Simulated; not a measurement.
# Optical response of a layer of MgBr2 (model structure), part 2 of 2

A sheet has no bulk dielectric constant, so the results for MgBr2 (model structure) are given per area. The structure is a model built here, which may or may not match a known phase.

DFT, PBE, plane-wave PAW, default files, scalar-relativistic, independent-particle optical response without local fields.

So far. Step 3 (Ground state and bands): There is a gap, 4.76 eV on the path, so no carriers' term is needed.

**4. Spectrum**

The spectrum is a sum over vertical transitions between filled and empty bands at the fixed density, so many empty bands are needed.

This step: DFT, PBE, plane-wave PAW, default files, scalar-relativistic, independent-particle optical response without local fields.

The input, input.yaml:

```yaml
crystal:
  lattice:
    - [3.8841361295, 2.9e-09, 0.0]
    - [1.9420680623, 3.3637605614, 0.0]
    - [0.0, 0.0, 18.01]
  atoms:
    - { symbol: Br, position: [0.6666666667, 0.6666666667, 0.4163261602] }
    - { symbol: Br, position: [0.3333333333, 0.3333333333, 0.5836738398] }
    - { symbol: Mg, position: [0.0, 0.0, 0.5] }
kpoints:
  mp_grid: { grid: [8, 8, 1] }
scf:
  occupations: { method: fixed }
hamiltonian:
  xc: pbe
  pseudopotentials: { kind: paw }
output:
  optics:
    e_range: [0, 20]
    de: 0.05
    sigma: 0.15
    nscf_kmesh: { grid: [15, 15, 1] }
    bands: { spectra_wanted_up_to: 20 }
```

Launch:

```sh
dft run input.yaml --threads 4 --pin off --max-ram 8192MiB --backend cpu --events-out ev --progress --plain --runs-dir out
```

Numbers of over 12 decimals in the logs are rounded to 6 here.

The log of the run:

```text
[...]
Crystal: 3 atoms, lattice volume = 235.306 Å³
Basis set: ecut = 420 eV, 4693 PW (Γ)
Bands: 16, of which v1, the nominal top of the filled ones, is band 12 counted from 1 (11 counted from 0)
Symmetry: 12 space group operations
[...]
k-points: 10 of 64
[...]
SCF iter   1: F=—  HF=-7494.686453 eV  |F-HF|=—  |Δ(HF+E_count)|=         —  Δρ=4.39e-4  dr2=5.33e-4  ethr=1.77e-3  ⟨swp⟩=6.5  Hψ=946  notcnv=0  defer=17
[...]
SCF iter   8: F=-7494.686542 eV  HF=-7494.686542 eV  |F-HF|=5.46e-12  |Δ(HF+E_count)|=  4.18e-11  Δρ=1.27e-8  dr2=1.06e-12  ethr=1.00e-12  ⟨swp⟩=10.5  Hψ=904  notcnv=0
SCF 1 converged in 8 iterations: F = -7494.686542 eV  dr2 = 1.06e-12
[...]
output.optics: what the bands over the 79 summed would add to eps1, eps2 and the energy-loss function is held between a lower and an upper bound (5 Lanczos steps). eps1, eps2 and their loss function (loss_summed_bands) are given on every row as the summed bands alone make them. Along an axis, on a row where the two bounds hold the loss function to about 1 % of the greater of itself and 0.5 % of |1/eps|, its cell (loss_completed) is given, with the completed eps1 and eps2 that it is formed of (a cell that is left empty reads nan in the table and null in the record). The two bounds hold it so along every axis on all 401 rows up to 20.000 eV. [rest of the remark cut]
SCF converged after 8 iterations
Free energy (F): -7494.686542 eV
[...]
Internal energy: -7494.686542 eV  (E = F + TS)
E sigma→0 (E₀):  -7494.686542 eV
Fermi energy:    -4.053274 eV
[...]
--- Band table (eV; the first three rows and the last of 10) ---
  k-point 0: bands = [... 8 lower, -4.3680, -4.3680, -4.0533, -4.0533, 0.7113, 1.9665, 3.1145, 3.1318]
  k-point 1: bands = [... 8 lower, -4.5064, -4.4822, -4.3179, -4.0947, 1.2489, 2.5005, 3.2427, 3.2905]
  k-point 2: bands = [... 8 lower, -5.1127, -4.7816, -4.3410, -4.2266, 1.9472, 2.6985, 3.5303, 3.8826]
  k-point 9: bands = [... 8 lower, -6.0714, -5.5012, -4.6848, -4.5198, 2.2293, 4.0099, 4.1389, 4.9390]
```

It took 19 s on 4 threads of Intel Xeon Platinum 8259CL at 2.50GHz (Skylake/Cascade Lake), shared host; peak memory 1.4 GiB; 70 s of CPU time.

Read-outs, printed or worked out from the files:

```
static polarisability along x                         : 1.420 Å
onset (0.5 % absorbance, or the direct gap if higher) : 4.765 eV
strongest absorbance peak                             : 9.899 eV
peak absorbance                                       : 18.76 %
least direct gap on the mesh                          : 4.765 eV
bands summed                                          : 79
spectra valid up to                                   : 26.59 eV
program's estimate of the k-sum error in Im epsilon   : 0.05 %
electrons in the f-sum                                : 16.32
```

Absorbance of the free sheet, E ∥ x or y against photon energy; read off at these points:

```
photon energy (eV)  absorbance of the free sheet, E ∥ x or y (%)
              4.00                                             0
              4.50                                        0.0158
              5.00                                          2.40
              5.50                                          2.35
              6.00                                          2.91
              6.50                                          9.50
              7.00                                          15.4
              7.20                                          17.6
              7.50                                          13.4
              8.00                                          12.6
              8.10                                          13.2
              8.50                                          14.3
              8.60                                          15.8
              9.00                                          15.0
              9.15                                          16.4
              9.50                                          14.0
              9.90                                          18.8
             10.00                                          18.1
             10.50                                          9.83
             11.00                                          6.70
             11.50                                          6.90
             12.00                                          6.90
             12.50                                          6.34
             13.00                                          5.72
             13.50                                          4.50
             14.00                                          3.17
             14.50                                          2.69
             15.00                                          3.60
             15.50                                          3.42
             16.00                                          2.78
             16.50                                          2.92
             17.00                                          3.04
             17.50                                          3.73
             18.00                                          2.62
             18.50                                          2.35
             19.00                                          2.44
             19.50                                          3.08
             20.00                                          2.76
```

The Im polarisability per area, E ∥ x or y has structure finer than the step of the table below, so its rows give means over 0.5 eV, whole bins alone (the curve runs from 0 to 20 eV). Peaks (eV: height): 7.20: 4.73, 8.60: 3.46, 9.15: 3.40, 9.90: 3.72.

Table of Im polarisability per area, E ∥ x or y by photon energy; means over each step:

```
photon energy (eV)  Im polarisability per area, E ∥ x or y (Å)
               4.0                                           0
               4.5                                      0.0625
               5.0                                       0.701
               5.5                                       0.693
               6.0                                       0.812
               6.5                                        2.58
               7.0                                        4.30
               7.5                                        3.35
               8.0                                        2.69
               8.5                                        2.96
               9.0                                        3.09
               9.5                                        2.94
              10.0                                        3.32
              10.5                                        1.72
              11.0                                        1.04
              11.5                                       0.998
              12.0                                       0.961
              12.5                                       0.865
              13.0                                       0.750
              13.5                                       0.532
              14.0                                       0.374
              14.5                                       0.311
              15.0                                       0.377
              15.5                                       0.360
              16.0                                       0.284
              16.5                                       0.285
              17.0                                       0.305
              17.5                                       0.327
              18.0                                       0.238
              18.5                                       0.215
              19.0                                       0.227
              19.5                                       0.250
```

The Re polarisability per area, E ∥ x or y by photon energy:

photon energy (eV), Re polarisability per area, E ∥ x or y (Å) and a bar from the least value:
```
      0.0       1.42 ################
      0.5       1.43 ################
      1.0       1.44 ################
      1.5       1.47 ################
      2.0       1.52 ################
      2.5       1.58 ################
      3.0       1.67 #################
      3.5       1.79 #################
      4.0       1.99 ##################
      4.5       2.38 ####################
      5.0       2.49 #####################
      5.5       2.51 #####################
      6.0       3.13 #######################
      6.5       4.60 ##############################
      7.0       2.36 ####################
      7.5       0.00 #########
      8.0       0.88 #############
      8.5       1.01 ##############
      9.0       0.36 ###########
      9.5      -0.16 #########
     10.0      -1.63 ##
     10.5      -2.04 
     11.0      -1.40 ###
     11.5      -0.95 #####
     12.0      -1.04 #####
     12.5      -0.86 #####
     13.0      -1.10 ####
     13.5      -0.98 #####
     14.0      -0.84 #####
     14.5      -0.69 ######
     15.0      -0.54 #######
     15.5      -0.62 ######
     16.0      -0.57 #######
     16.5      -0.46 #######
     17.0      -0.44 #######
     17.5      -0.50 #######
     18.0      -0.46 #######
     18.5      -0.42 #######
     19.0      -0.37 ########
     19.5      -0.43 #######
     20.0      -0.39 #######
```

**5. Static response with local fields**

Perturbation theory gives the static response with local fields and the functional's kernel, and it needs no empty bands.

This step: DFT, PBE, plane-wave PAW, default files, scalar-relativistic, static field response by perturbation theory with local fields.

input.yaml, the sections that differ from step 4:

```yaml
crystal:
  lattice:
    - [3.8841361295, 2.9e-09, 0.0]
    - [1.9420680623, 3.3637605614, 0.0]
    - [0.0, 0.0, 18.01]
  atoms:
    - { symbol: Br, position: [0.6666666667, 0.6666666667, 0.4163261602] }
    - { symbol: Br, position: [0.3333333333, 0.3333333333, 0.5836738398] }
    - { symbol: Mg, position: [0.0, 0.0, 0.5] }
  periodic: [true, true, false]
dielectric: {}
# kpoints, scf, hamiltonian: as in step 4
# output: removed
```

The log of the run:

```text
[...]
Warning: crystal.symmetry: narrowed to the stabiliser of the run's FFT grids — unitary ops 12 → 6. A dielectric: run reduces its k-points by its symmetry operations and, unless it solves one direction alone, fills in the field directions that it does not solve by them, which is exact only for operations that map its FFT grids onto themselves: under any other, a row that it fills in would bear another direction's share of the grids' error, or an atom's Born charges a like atom's. Excluded: 6 operations. The run can therefore solve more perturbations, solve them on more k-points, or both, and cost more. [rest of the remark cut]
[...]
Crystal: 3 atoms, lattice volume = 389.710 Å³
Basis set: ecut = 420 eV, 7695 PW (Γ), exchange–correlation on 54×54×400 points (8 copies of the dense FFT grid, shifted against one another)
Bands: 16, of which v1, the nominal top of the filled ones, is band 12 counted from 1 (11 counted from 0)
Symmetry: 12 space group operations
k-points: 21 of 64 (irreducible under 2 space group operations, time reversal used)
[...]
SCF iter   1: F=—  HF=-7494.685477 eV  |F-HF|=—  |Δ(HF+E_count)|=         —  Δρ=3.11e-4  dr2=4.46e-4  ethr=1.77e-3  ⟨swp⟩=9.0  Hψ=2366  notcnv=0  defer=40
[...]
SCF iter   9: F=-7494.686501 eV  HF=-7494.686501 eV  |F-HF|=1.18e-11  |Δ(HF+E_count)|=  1.45e-10  Δρ=4.82e-9  dr2=5.84e-14  ethr=1.00e-12  ⟨swp⟩=1.3  Hψ=893  notcnv=0
SCF 1 converged in 9 iterations: F = -7494.686501 eV  dr2 = 5.84e-14
[...]
DFPT response loops at Γ: preconditioner auto → none (the input reference at scf.mixing.eps_inf says where Resta's filter doesn't serve); β = 0.50; Broyden in place of MSR1
── the response to a field inside a basis, on 8×8×1 k-points: an SCF that follows is theirs, and a resumed run solves both again ──
Bands: 13, of which v1, the nominal top of the filled ones, is band 12 counted from 1 (11 counted from 0)
k-points: 20 of 64 (irreducible under 2 space group operations, time reversal used)
[...]
Eigensolver: Dense (20 Hₖ)
SCF iter   1: F=—  HF=-7494.683894 eV  |F-HF|=—  |Δ(HF+E_count)|=         —  Δρ=3.10e-5  dr2=9.93e-7  ethr=1.00e-1
[...]
SCF iter   3: F=-7494.683897 eV  HF=-7494.683897 eV  |F-HF|=4.43e-8  |Δ(HF+E_count)|=   8.58e-7  Δρ=1.87e-6  dr2=5.25e-8  ethr=1.05e-9
SCF 1 converged in 3 iterations: F = -7494.683897 eV  dr2 = 5.25e-8
[...]
SCF converged after 9 iterations
Free energy (F): -7494.686501 eV
[...]
Internal energy: -7494.686501 eV  (E = F + TS)
E sigma→0 (E₀):  -7494.686501 eV
Fermi energy:    -7.421020 eV
[...]
--- Band table (eV; the first three rows and the last of 21) ---
  k-point 0: bands = [... 8 lower, -7.7357, -7.7357, -7.4210, -7.4210, -2.6564, -1.4018 (-1.4018°), -0.3101, -0.1669]
  k-point 1: bands = [... 8 lower, -7.8741, -7.8500, -7.6857, -7.4624, -2.1186, -0.8691 (-0.8691°), -0.1435, -0.0539]
  k-point 2: bands = [... 8 lower, -8.4804, -8.1493, -7.7088, -7.5944, -1.4205, -0.6689 (-0.6689°), 0.1488, 0.5523]
  k-point 20: bands = [... 8 lower, -9.2357, -8.5824, -8.1983, -7.7609, -1.0825, 0.3522, 0.7491, 1.4990]
  ° read free of the cell's end (the report's vacuum.weakly_bound_levels)
--- Dielectric response (ions clamped): 3 representative field directions + reference, inside a basis on a mesh of 64 k-points (Σ response iterations 15) ---
  ε∞ (high-frequency dielectric tensor):
        1.526093     0.000000    -0.000000
        0.000000     1.526093     0.000000
       -0.000000     0.000000     1.146166
  α∞ (the layer's polarisability for a field applied outside it; Å, Gaussian; ε∞ is over the cell's 29.828 Å):
        1.248747     0.000000    -0.000000
        0.000000     1.248747     0.000000
       -0.000000     0.000000     0.346943
  Born effective charges Z* (e; rows j = field, columns β = displacement):
    site 0:
        -1.19034   -0.00000    0.00000
        -0.00000   -1.19034   -0.00000
         0.00000   -0.00000   -0.24366
    site 1:
        -1.19034    0.00000    0.00000
        -0.00000   -1.19034   -0.00000
         0.00000   -0.00000   -0.24366
    site 2:
         2.38067    0.00000   -0.00000
         0.00000    2.38067    0.00000
        -0.00000    0.00000    0.48732
  Z* charge neutrality: 1.704e-3 e pre-enforcement
  solved inside a basis spanned on kpoints, on 8×8×1 k-points, its susceptibility summed on 12×12×1: ε∞ is read to err by 2.2e-3, Z* by 1.2e-2 e (field_mesh: kpoints solves on kpoints); Z* is corrected for what the basis lacks
```

Elapsed: 32 s, on 4 threads; peak memory 1.1 GiB; 1.9 min of CPU time.

Read-outs, printed or worked out from the files:

```
static polarisability along x : 1.249 Å
```

Polarisability per area with local fields (Å):

```
1.25 0.00 0.00
0.00 1.25 0.00
0.00 0.00 0.35
```

Diagonal elements. Born, by row:

```
atom  Z*xx (e)  Z*yy (e)  Z*zz (e)
 Br1     -1.19     -1.19    -0.244
 Br2     -1.19     -1.19    -0.244
 Mg3     2.381     2.381     0.487
```

The principal values of the polarisability per area with local fields are 0.35, 1.25 and 1.25 Å.

**6. Results**

```json
{
  "gap on the path": "4.76 eV",
  "least direct gap on the path": "4.76 eV",
  "static polarisability along x": "1.42 Å",
  "onset (0.5 % absorbance, or the direct gap if higher)": "4.76 eV",
  "strongest absorbance peak": "9.90 eV",
  "peak absorbance": "18.8 %",
  "static polarisability along x (static response with local fields)": "1.25 Å"
}
```

At this level (PBE, independent particles) the MgBr2 sheet has a static in-plane polarisability of 1.42 Å (1.25 Å with local fields) and absorbs 0.0 % of green light at normal incidence. The gap on the path is direct, 4.76 eV. Lines 0.15 eV wide carry a tail of absorption under the direct gap, past the threshold already at 4.67 eV. In the base run the highest peak of the absorbance is 18.8 % of normally incident light, at 9.90 eV (E ∥ x, up to 20 eV). With local fields and the functional's kernel the static response is 1.25 against 1.42 for independent particles (-12 %). In the base spectrum excitons and phonon-assisted transitions are missing, and so are local fields; PBE gaps are as a rule too small, which pulls the onset down and the polarisability up. In the base run ε includes the program's bounded estimate of what the bands above those summed add. In the base run the cell is 18.0 Å high, and the in-plane polarisability is (ε − 1) times that height over 4π; a run in another cell uses its own height.

[Logs are printed without paths, hosts, clocks, repeated set-up lines and the standing remarks that a program may print on its own settings, such as how far it seeks lower states.]

[Hosts, paths, dates, database ids (printed as entryN), source tags and the programs' standing remarks are cut or masked in the printed files.]
